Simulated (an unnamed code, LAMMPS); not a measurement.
# K+ triflate in vinylene carbonate and dimethyl carbonate and a fluorinated ether (TTE) at 340 K (149 atoms): cost and accuracy of settings

One fixed geometry of K+ triflate in vinylene carbonate and dimethyl carbonate and a fluorinated ether (TTE) at 340 K (149 atoms) is solved on a ladder of settings. A setting counts as converged where the r.m.s. difference of forces stays under 1 % of the r.m.s. force.

Main program and level: unnamed code; Kohn-Sham DFT, PBE+D4, PAW (set soft_2), plane waves.

## 1. The starting structure

The cell holds 149 atoms: 35 F, 42 C, 28 O, 42 H, 1 S and 1 K. Its edges and angles: a = 12.743 Å, b = 12.743 Å, c = 12.743 Å, α = 90.0°, β = 90.0°, γ = 90.0°. 4 vinylene carbonate, 3 dimethyl carbonate, 4 a fluorinated ether (TTE), 1 K+, 1 triflate placed at random, at 1.39 g/cm³; overlaps pushed apart, then 10 ps at 550 K with Joung-Cheatham ions (J. Phys. Chem. B 112, 9020 (2008)); MMFF94 bonds, angles, torsions, charges and radii (Halgren, J. Comput. Chem. 17, 490 (1996)) in harmonic and 12-6 forms; charges of ions scaled by 0.8. Snapshot after 30 ps at 340 K and fixed volume.

What the set-up can't give: The network of contacts between molecules at the start is that of the classical potential that made the cell, and needn't be the one that DFT or experiment would give. The density was typed from a rule of thumb and may lie off the real one at this temperature. Only the Γ point is sampled, in a cell whose shortest periodic width is 13 Å.

## 2. How the cell was made

A classical potential supplies the starting structure, since it reaches far longer times than DFT.

This step: classical MD, Joung-Cheatham ions (J. Phys. Chem. B 112, 9020 (2008)); MMFF94 bonds, angles, torsions, charges and radii (Halgren, J. Comput. Chem. 17, 490 (1996)) in harmonic and 12-6 forms; charges of ions scaled by 0.8 (LAMMPS 22 Jul 2025 - Update 4).

The input, in.lmp:

```
# K+ triflate in vinylene carbonate and dimethyl carbonate and a fluorinated ether (TTE)
units real
atom_style full
boundary p p p
bond_style harmonic
angle_style harmonic
dihedral_style opls
improper_style harmonic
special_bonds lj 0 0 0.5 coul 0 0 0.75
read_data data.lmp
neigh_modify delay 0 every 1 check yes one 4000
comm_modify cutoff 12.0
timestep 0.5
thermo_style custom step time temp pe press density
thermo_modify norm yes
# push overlapping molecules apart
pair_style soft 2.6
pair_coeff * * 0.0
variable a equal ramp(1,60)
fix ad all adapt 1 pair soft a * * v_a
velocity all create 550 50659 mom yes dist gaussian
fix lim all nve/limit 0.03
fix lan all langevin 550 550 50 50660 zero yes
thermo 1000
run 3000 post no
unfix ad
pair_style lj/cut/coul/long 9.0
pair_modify mix arithmetic tail yes
pair_coeff 1 1 0.0801 2.5590   # F
pair_coeff 2 2 0.0678 3.3680   # C
pair_coeff 3 3 0.0763 3.0430   # O
pair_coeff 4 4 0.0216 2.5400   # H
pair_coeff 5 5 0.0678 3.4070   # C
pair_coeff 6 6 0.0763 2.9870   # O
# [... 22 lines left out ...]
compute msd all msd com yes
thermo 7500
fix md all nvt temp 340 340 100
run 30000 post no
print "== T340: mean square displacement over the hold $(c_msd[4]:%.2f) A^2"
unfix md
uncompute msd
write_dump all custom T340.dump id type xs ys zs modify sort id
```

The run is started by

```bash
lmp -in in.lmp -log none -nocite
```

Numbers of over 12 decimals in the logs are rounded to 6 here.

The program printed:

```text
LAMMPS (22 Jul 2025 - Update 4)
Reading data file ...
  orthogonal box = (0 0 0) to (12.74297 12.74297 12.74297)
  149 atoms
  orthogonal box = (0 0 0) to (12.74297 12.74297 12.74297)
  140 bonds
  231 angles
  219 dihedrals
  15 impropers
   Step          Time           Temp          PotEng         Press         Density
         0   0              550            0.51616891    -1693.0105      1.3889996
      1000   500            514.11043      1.7126701      11265.386      1.3889996
      2000   1000           531.12853      1.722417       1501.139       1.3889996
      3000   1500           459.01542      1.8837534      12799.512      1.3889996
PPPM initialization ...
WARNING: System is not charge neutral, net charge = -8e-05
  G vector (1/distance) = 0.30141437
  grid = 8 8 8
  estimated relative force accuracy = 3.0711485e-05
   Step          Time           Temp          PotEng         Press         Density
      3000   1500           459.01542      4.1682328      10784.943      1.3889996
      3100   1550           459.01542      2.2184854      3097.6632      1.3889996
      3200   1600           459.01542      2.0354081      2546.1349      1.3889996
      3300   1650           459.01542      1.9910636      1748.5216      1.3889996
[... 3 lines left out ...]
  Energy initial, next-to-last, final =
      4.16823280005268   1.99136861637525   1.99106360425411
  Force two-norm initial, final = 644.7363 9.7698502
  Iterations, force evaluations = 300 594
   Step          Time           Temp          PotEng         Press         Density
         0   0              550            1.9910636      2635.2379      1.3889996
      1000   500            545.43596      3.4084042     -3332.4227      1.3889996
      2000   1000           454.22714      3.5557823     -439.49406      1.3889996
   Step          Time           Temp          PotEng         Press         Density
      2000   1000           454.22714      3.5557823     -439.49406      1.3889996
[... 5 lines left out ...]
   Step          Time           Temp          PotEng         Press         Density
[... 4 lines left out ...]
   Step          Time           Temp          PotEng         Press         Density
[... 2 lines left out ...]
     30000   29000          376.70933      2.9435624      2177.5507      1.3889996
     37500   36500          335.21181      2.8541086     -1749.225       1.3889996
     45000   44000          335.18142      2.9132563      1276.9854      1.3889996
     47000   46000          338.63424      2.9181085      616.68062      1.3889996
== T340: mean square displacement over the hold 29.90 A^2
```

The input also reads data.lmp (atoms, bonds and types; not printed here).

## 3. Plane-wave single point

The first run fixes the reference, at a cutoff of 420 eV.

The input, input.yaml:

```yaml
crystal:
  lattice:
    - [12.74297, 0.0, 0.0]
    - [0.0, 12.74297, 0.0]
    - [0.0, 0.0, 12.74297]
  atoms:
    - { symbol: F, position: [0.97704, 0.36621, 0.13127] }
    - { symbol: C, position: [0.01812, 0.44874, 0.17878] }
    - { symbol: F, position: [0.11782, 0.4531, 0.13689] }
    - { symbol: C, position: [0.00977, 0.44209, 0.29787] }
    - { symbol: F, position: [0.05161, 0.35054, 0.34015] }
    - { symbol: F, position: [0.90418, 0.45031, 0.32784] }
    - { symbol: O, position: [0.06614, 0.53004, 0.34281] }
    - { symbol: C, position: [0.07575, 0.51694, 0.449] }
    - { symbol: C, position: [0.09882, 0.61904, 0.49972] }
    - { symbol: F, position: [0.12017, 0.59195, 0.60048] }
    - { symbol: F, position: [0.01364, 0.68408, 0.4958] }
    - { symbol: C, position: [0.19746, 0.67466, 0.45448] }
    - { symbol: F, position: [0.27869, 0.60488, 0.44262] }
    - { symbol: F, position: [0.22874, 0.76472, 0.50844] }
    - { symbol: H, position: [0.96802, 0.50873, 0.14811] }
    - { symbol: H, position: [0.01069, 0.4752, 0.48558] }
    - { symbol: H, position: [0.14712, 0.47129, 0.47166] }
    - { symbol: H, position: [0.18112, 0.70935, 0.37886] }
    - { symbol: F, position: [0.66992, 0.57707, 0.81053] }
    - { symbol: C, position: [0.69338, 0.61401, 0.91083] }
    - { symbol: F, position: [0.59859, 0.62733, 0.95383] }
    - { symbol: C, position: [0.75683, 0.71112, 0.90593] }
    - { symbol: F, position: [0.7009, 0.7899, 0.85246] }
    - { symbol: F, position: [0.84952, 0.69521, 0.86043] }
    - { symbol: O, position: [0.78098, 0.74914, 0.01228] }
    - { symbol: C, position: [0.78521, 0.86326, 0.01705] }
    - { symbol: C, position: [0.86506, 0.92137, 0.94997] }
    - { symbol: F, position: [0.83009, 0.93152, 0.84924] }
    - { symbol: F, position: [0.95738, 0.86332, 0.94866] }
    - { symbol: C, position: [0.88465, 0.03606, 0.9893] }
    - { symbol: F, position: [0.79243, 0.08562, 0.02136] }
    - { symbol: F, position: [0.92848, 0.09496, 0.91701] }
    [... 111 atom lines left out ...]
    - { symbol: O, position: [0.37232, 0.00795, 0.43351] }
    - { symbol: C, position: [0.26084, 0.96448, 0.26067] }
    - { symbol: F, position: [0.18354, 0.99995, 0.19955] }
    - { symbol: F, position: [0.35098, 0.96592, 0.20627] }
    - { symbol: F, position: [0.2414, 0.85726, 0.27866] }
    - { symbol: K, position: [0.30564, 0.94394, 0.61557] }
kpoints:
  mp_grid: { grid: [1, 1, 1] }
hamiltonian:
  xc: pbe
  dispersion: d4
scf:
  occupations: { method: fixed }
output:
  forces: true
  stress: true
  populations: true
  dos:
    method: { smearing: { sigma: 0.08 } }
    de: 0.1
    projected: { site_lists: { C: [C], F: [F], H: [H], K: [K], O: [O] } }
  eigenvalues: true
  write_density: true
  write_potential: true
  volumetric_format: npy
```

The run is started by

```bash
dft run input.yaml --threads 8 --pin off --max-ram 15872MiB --backend cpu --events-out ev --progress --plain --runs-dir out
```

The program printed:

```text
Engine: dft, x86_64-unknown-linux-gnu
Pseudopotentials: kind: paw
Pseudopotential: F, paw, valence charge 7, recommended cutoff 420 eV (normal), F.paw
Pseudopotential: C, paw, valence charge 4, recommended cutoff 420 eV (normal), C.paw
Pseudopotential: O, paw, valence charge 6, recommended cutoff 420 eV (normal), O.paw
Pseudopotential: H, paw, valence charge 1, recommended cutoff 420 eV (normal), H.paw
Pseudopotential: S, paw, valence charge 6, recommended cutoff 420 eV (normal), S.paw
Pseudopotential: K, paw, valence charge 9, recommended cutoff 420 eV (normal), K.paw
Functional definition: PBE
  parameter kappa = 0.804
  parameter beta = 0.066725
  exchange = pbe_x(kappa = kappa, mu = beta*pi^2/3)
  correlation = pbe_c(beta = beta)
Crystal: 149 atoms, lattice volume = 2069.245 Å³
Basis set: ecut = 420 eV, 40483 PW (Γ), exchange–correlation on 180×180×180 points (8 copies of the dense FFT grid, shifted against one another)
Bands: 468, of which v1, the nominal top of the filled ones, is band 319 counted from 1 (318 counted from 0)
Symmetry: 1 space group operations
Space group: P1 (ITA 1), of the structure as read, at distance tolerance 1.3e-4 Å
k-points: 1
Non-local potential: F, projectors of the file, l = 0: 2, l = 1: 2, l = 2: 1
Non-local potential: C, projectors of the file, l = 0: 2, l = 1: 2, l = 2: 1
Non-local potential: O, projectors of the file, l = 0: 2, l = 1: 2, l = 2: 1
Non-local potential: H, projectors of the file, l = 0: 2, l = 1: 1
Non-local potential: S, projectors of the file, l = 0: 2, l = 1: 2, l = 2: 2
Non-local potential: K, projectors of the file, l = 0: 3, l = 1: 2, l = 2: 2
PAW form: soft (Blöchl's): semilocal exchange-correlation on the pseudo side does not see the compensation charge
PAW one-centre angular grid: F, 110 points (default); XC on 64 Gauss nodes
PAW one-centre angular grid: C, 110 points (default); XC on 64 Gauss nodes
PAW one-centre angular grid: O, 110 points (default); XC on 64 Gauss nodes
PAW one-centre angular grid: H, 110 points (default); XC on 64 Gauss nodes
PAW one-centre angular grid: S, 110 points (default); XC on 64 Gauss nodes
PAW one-centre angular grid: K, 110 points (default); XC on 64 Gauss nodes
Initial density: superposition of atomic densities (neutral atoms: chi_scale 0, normalization atom), corrected by the library's trained network
Initial wavefunctions: pseudopotential atomic-orbital guess
Functional: x = pbe(κ = 0.804, μ = 0.219515), c = pbe(β = 0.066725)
SCF iter   1: F=—  HF=-57791.375616 eV  |F-HF|=—  |Δ(HF+E_count)|=         —  Δρ=6.41e-3  dr2=9.32e-1  ethr=1.77e-3  ⟨swp⟩=4.0  Hψ=1694  notcnv=0  defer=147
preconditioner: auto → Resta (q_TF=auto, 2.242 Å⁻¹)  ε∞=2.4  [insulator: Δε(μ)=4.422 eV  Ē_g=16.794 eV  n_scr=388 (ndim 8)  ℏωp=20.0 eV  f_vac=0.369  ε∞_Penn≈2.4]
SCF iter   2: F=—  HF=-57791.173022 eV  |F-HF|=—  |Δ(HF+E_count)|=   2.03e-1  Δρ=3.54e-3  dr2=2.28e-1  ethr=1.46e-4  ⟨swp⟩=3.0  Hψ=809  notcnv=0  defer=147
SCF iter   3: F=—  HF=-57791.139840 eV  |F-HF|=—  |Δ(HF+E_count)|=   3.32e-2  Δρ=1.60e-3  dr2=8.06e-2  ethr=3.58e-5  ⟨swp⟩=2.0  Hψ=633  notcnv=0  defer=146
SCF iter   4: F=—  HF=-57791.120879 eV  |F-HF|=—  |Δ(HF+E_count)|=   1.90e-2  Δρ=6.73e-4  dr2=1.25e-2  ethr=1.26e-5  ⟨swp⟩=3.0  Hψ=597  notcnv=0  defer=147
SCF iter   5: F=—  HF=-57791.117433 eV  |F-HF|=—  |Δ(HF+E_count)|=   3.45e-3  Δρ=3.54e-4  dr2=2.91e-3  ethr=1.96e-6  ⟨swp⟩=2.0  Hψ=806  notcnv=0  defer=147
SCF iter   6: F=—  HF=-57791.116587 eV  |F-HF|=—  |Δ(HF+E_count)|=   8.46e-4  Δρ=1.31e-4  dr2=3.51e-4  ethr=4.55e-7  ⟨swp⟩=2.0  Hψ=631  notcnv=0  defer=147
SCF iter   7: F=—  HF=-57791.116532 eV  |F-HF|=—  |Δ(HF+E_count)|=   5.48e-5  Δρ=8.22e-5  dr2=1.23e-4  ethr=5.50e-8  ⟨swp⟩=3.0  Hψ=630  notcnv=0  defer=141
SCF iter   8: F=—  HF=-57791.116491 eV  |F-HF|=—  |Δ(HF+E_count)|=   4.10e-5  Δρ=1.98e-5  dr2=7.87e-6  ethr=1.94e-8  ⟨swp⟩=3.0  Hψ=609  notcnv=0  defer=140
SCF iter   9: F=—  HF=-57791.117101 eV  |F-HF|=—  |Δ(HF+E_count)|=   6.10e-4  Δρ=1.03e-5  dr2=1.95e-6  ethr=1.23e-9  ⟨swp⟩=3.0  Hψ=645  notcnv=0  defer=140
SCF iter  10: F=—  HF=-57791.117101 eV  |F-HF|=—  |Δ(HF+E_count)|=   2.13e-9  Δρ=4.42e-6  dr2=3.73e-7  ethr=3.05e-10  ⟨swp⟩=2.0  Hψ=644  notcnv=0  defer=140
SCF iter  11: F=-57791.117101 eV  HF=-57791.117101 eV  |F-HF|=1.48e-8  |Δ(HF+E_count)|=   1.48e-8  Δρ=1.53e-6  dr2=4.94e-8  ethr=1.57e-11  ⟨swp⟩=22.0  Hψ=4432  notcnv=0
SCF 1 converged in 11 iterations: F = -57791.117101 eV  dr2 = 4.94e-8
  greatest PAW one-centre occupation: 0.987 electrons in one spin orbital (limit 2), on the K atom at site 148 (counted from 0), in its partial waves of l = 0
WARN: The input density's exchange-correlation potential varies sharply where the density is thin. Do not read a vacuum level from v_tot or v_xc, or from such a field of the output density. On a cell that repeats whose density bears no net charge and no dipole along the vacuum's axis use v_es (v_loc + v_h of the components); [...]
SCF converged after 11 iterations
Free energy (F): -57791.117101 eV
Harris-Foulkes:  -57791.117101 eV  (|F-HF|=1.48e-8)
Internal energy: -57791.117101 eV  (E = F + TS)
E sigma→0 (E₀):  -57791.117101 eV
Fermi energy:    -0.353436 eV
--- Per-component energies (eV) ---
  E_band       = -6544.993410
  E_kinetic    = 16853.244564
  E_local      = -74834.592122  (includes V_loc(G=0)·N_el)
  E_nonlocal   = 5156.201073
  E_hartree    = 29657.508494
  E_xc         = -7430.894386
  E_vxc        = -9380.342408  (∫ρ·V_xc dr)
  E_paw        = -17016.543458  (= ΣΔE_a)
  E_vpaw       = -3654.601435  (= ΣTr[D̂ρ^β])
  E_aug_tail   = 0.082144  (compensation charges beyond the density's cutoff)
  E_ewald      = -10169.024258
  E_disp       = -7.099152  (pairwise vdW)
  E_smearing   = -0.000000  (= −TS)
  E_closure    = 0.000000  (closes the sum)
  Σ components = -57791.117101   (vs F -57791.117101, Δ=0.00e0)
--- Forces (eV/Å), atoms counted from 1 ---
  atom   1  F     -1.05347998    -2.54660692    -0.12926354
  atom   2  C      0.18829744     0.08996074    -1.22884993
  atom   3  F      0.08090632     0.63933169     1.04975282
  atom   4  C      1.41539353     1.19761262     2.08687409
  atom   5  F     -0.95499799     0.77719385    -0.85676270
  atom   6  F      1.17246085    -0.54990603    -0.53113170
  atom   7  O     -1.50453700    -1.74418638    -2.80171463
  atom   8  C      1.55344292    -1.07904859     1.34777260
  atom   9  C      0.17666421     0.46889340     0.05985866
  atom  10  F      0.13054874    -0.01097107     1.10728182
  atom  11  F      0.34180629     0.05066935     0.17680012
  atom  12  C     -0.09034359     1.04753229    -1.30747922
  atom  13  F     -0.30814159     0.55601862     1.07477675
  atom  14  F      0.00244366    -1.13599982     0.80151903
[...]
atom 148  F     -0.05662152     0.79741931    -0.11910967
  atom 149  K     -0.20991059     0.01174347     0.29859783
  max |Σ_I F_I| component: 1.11e-4 eV/Å
--- Stress (GPa, compression-positive) ---
        0.576712       0.168098      -0.790613
        0.168098       1.258839      -0.329708
       -0.790614      -0.329709       2.108039
  P = ⅓ Tr σ = 1.3145 GPa (13.145 kbar)
--- Band table (eV) ---
  k-point 0: bands = ["-28.5324", "-27.6815", "-27.4922", "-27.4354", [... 452 levels ...], "9.8695", "9.8841", "9.9582", "9.9939", "10.0196", "10.0532", "10.1158", "10.1513", "10.1694", "10.1890", "10.2066", "10.2780"]
--- Löwdin populations: 149 sites ---
  site symbol       q [e]
     0      F      7.2291
     1      C      3.5181
     2      F      7.2524
[...]
148      K      8.1664
  spilling = 0.011753 (of n_electrons = 638.000000)
```

Wall time 19 s (8 threads of Intel Xeon Platinum 8488C (Sapphire Rapids), shared host); peak memory 3.1 GiB.

The column dr2 measures how far the density is from self-consistency, as an energy; F and HF (Harris–Foulkes) agree once it is small.

The program notes that the exchange-correlation potential is rough where the density is thin.

Numbers from this run:

| Quantity | Value |
| --- | --- |
| free energy | -57791.1171 eV |
| free energy per atom | -387.8598 eV/atom |
| SCF cycles | 11 |
| pressure | 1.315 GPa |
| r.m.s. force component | 1.089 eV/Å |
| longest force | 5.842 eV/Å |
| Fermi energy | -0.3534 eV |
| gap (highest filled to lowest empty level) | 4.162 eV |
| spilling of the projection | 0.01175 |

The r.m.s. force component of 1.1 eV/Å and the pressure of 1.3 GPa set the scale for the differences below.

(Part 1 of 4 ends here.)

[Logs are printed without paths, hosts, clocks, repeated set-up lines and the standing remarks that a program may print on its own settings, such as how far it seeks lower states.]

[Hosts, paths, dates, database ids (printed as entryN), source tags and the programs' standing remarks are cut or masked in the printed files.]

[The MMFF94 radii named for the starting cell were scaled by 0.96; in molecules described by MMFF94, hydrogen bound to N, O or S took a small fixed 12-6 site in their place.]
